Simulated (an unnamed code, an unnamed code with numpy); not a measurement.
## Cu2O (Cuprite): Seebeck coefficient, 300 K against p-type doping, fitted and tested on a withheld row

The database entry behind the starting cell differs from later determinations by our own check (0.1 to 0.3 % short, probably kX units), so it need not match the best structure at ambient conditions.

System: Cu2O (Cuprite), 4 Cu and 2 O in the cell, space group Pn-3m. Cell as run: a = 4.222, b = 4.222, c = 4.222 Å, angles 90.0, 90.0, 90.0°, 6 atoms. From the study “Band extrema and thermoelectric coefficients of Cu2O (Cuprite)”.

Method: DFT PBEsol, scalar-relativistic, plane waves, PAW (unnamed code). Settings shared by all rows: cutoff 420 eV. Semilocal functionals usually give gaps that are too small, and light masses that are too light along with them. Without spin–orbit coupling the valence top is threefold; the coupling would split off one band and change the heavy-hole masses.

Boltzmann transport in rigid bands with a constant relaxation time, without phonon drag. Mean of the diagonal.

Results; the value marked ? is withheld:

```tsv
p-type doping (cm⁻³)	Seebeck coefficient, 300 K (μV/K)
1.000e17	847.1
1.000e18	649.3
3.000e18	554.7
1.000e19	?
3.000e19	357.7
1.000e20	257.5
3.000e20	172.5
1.000e21	97.5
```

Fit the rows given and predict the Seebeck coefficient, 300 K at p-type doping = 1.000e19 cm⁻³.

**Law.** For a non-degenerate semiconductor the Seebeck coefficient moves by (k/e) ln 10 = 198 μV/K for each decade of carriers, a straight line in log10 n. Only rows with |S| over 200 μV/K (a picked bound, near the onset of degeneracy) and past any maximum of |S| are used. In symbols, S = c0 + c1 log10 n, with Seebeck coefficient, 300 K in μV/K.

**Fit.** Least squares on 5 rows: the means are 18.5908 for log10 n and 533.26 for the value; the sums about the means are Sxx = 5.66383 and Sxy = -1114.44. So c1 = Sxy/Sxx = -196.763 and c0 = 533.26 − c1 × 18.5908 = 4191.25.

```tsv
p-type doping (cm⁻³)	log10 n	computed	fit	computed − fit
1.000e17	17	847.1	846.28	0.82
1.000e18	18	649.3	649.52	-0.22
3.000e18	18.477	554.7	555.66	-0.96
3.000e19	19.477	357.7	358.90	-1.20
1.000e20	20	257.5	255.99	1.51
```

The slope is -197 μV/K a decade, 99 % of the non-degenerate 198.

**Prediction.** At p-type doping = 1.000e19 cm⁻³, log10 n = 19, so the law predicts 452.75 μV/K. The computed value is 451.3 μV/K, 1.45 below the prediction (0.3 % of it). The row lies between fitted rows, so this is an interpolation. The miss is 1.4 times the rms residual of the fit, 1.03.

Measured cost of this study's runs, whether or not they are used above (unnamed code, PBEsol, Cu2O, 6 atoms, cutoff 420 eV), all on 1 × NVIDIA GB200 with 16 threads of Arm Neoverse V2, shared host:

| run | k-mesh | dense mesh | runs | wall time |
| --- | --- | --- | --- | --- |
| SCF | 4×4×4 | – | 1 | 2.3 s |
| cell relaxation | 8×8×8 | – | 2 | 3 to 5.1 s each |
| SCF, dense-mesh levels and bands, from a saved state | 8×8×8 | 10×10×10 | 1 | 2.4 s |
| SCF and states at listed k-points, from a saved state | 8×8×8 | – | 1 | 2.5 s |

[Launcher and loader lines and one remark on files are left out of these logs.]

[Logs are printed without paths, hosts, clocks, repeated set-up lines and the standing remarks that a program may print on its own settings, such as how far it seeks lower states.]

[Hosts, paths, dates, database ids (printed as entryN), source tags and the programs' standing remarks are cut or masked in the printed files.]
